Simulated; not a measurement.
Records of electronic-structure calculations. Some values are withheld and marked by numbers in brackets.

**Mg_i (4-fold void) in MgH2 from one Python script**

The cell holds 73 atoms: 25 Mg and 48 H. Cell: a = 8.954 Å, b = 8.954 Å, c = 9.023 Å, α = 90.0°, β = 90.0°, γ = 90.0°. It derives from MgH2 (space group P4_2/mnm). Nearest the centre at fractional (0.250, 0.000, 0.750): Mg73 at 0.00 Å, H33 at 1.79 Å, H36 at 1.79 Å, H16 at 1.79 Å, H17 at 1.79 Å, Mg31 at 2.36 Å, Mg14 at 2.36 Å, Mg50 at 2.36 Å.

```yaml
method: plane-wave PAW DFT, PBEsol; Python script: charge states of a defect supercell, host, and levels with image-charge correction and alignment
program: unnamed code
settings: 1x1x1 shifted 0.25 0.25 0.25 k-mesh, twin task dl-3a309b772317cac0
cost: 1 run, 15 min in all on 4 threads of Arm Neoverse V2, shared host (the runs of this entry)
notes: The program calls the alignment of potentials doubtful for this cell, and part of the corrections rests on it. Only the listed charges were run, so further levels can’t show. What this leaves open: one k-point off the zone centre stands for the whole zone; periodic copies of the defect are only 9.0 Å apart; PBEsol makes the gap too small and tends to spread out bound carriers.
gap_of_the_host: 3.47 eV
level_plus_2_plus_1: [2]
level_plus_1_over_0: [1]
level_0_minus_1: 3.23 eV from the valence top
```

Fill in the bracketed values.

[1] level (plus 1/0) (Mg_i (4-fold void)): 3.34 eV from the valence top. Between neighbouring charges the script places (+2/+1) at 3.02, (+1/0) at 3.34 and (0/−1) at 3.23 eV above the valence top, in a gap of 3.47 eV.
[2] level (plus 2/plus 1) (Mg_i (4-fold void)): 3.02 eV from the valence top. Between neighbouring charges the script places (+2/+1) at 3.02, (+1/0) at 3.34 and (0/−1) at 3.23 eV above the valence top, in a gap of 3.47 eV.

[Logs are printed without paths, hosts, clocks, repeated set-up lines and the standing remarks that a program may print on its own settings, such as how far it seeks lower states.]

[Hosts, paths, dates, database ids (printed as entryN), source tags and the programs' standing remarks are cut or masked in the printed files.]
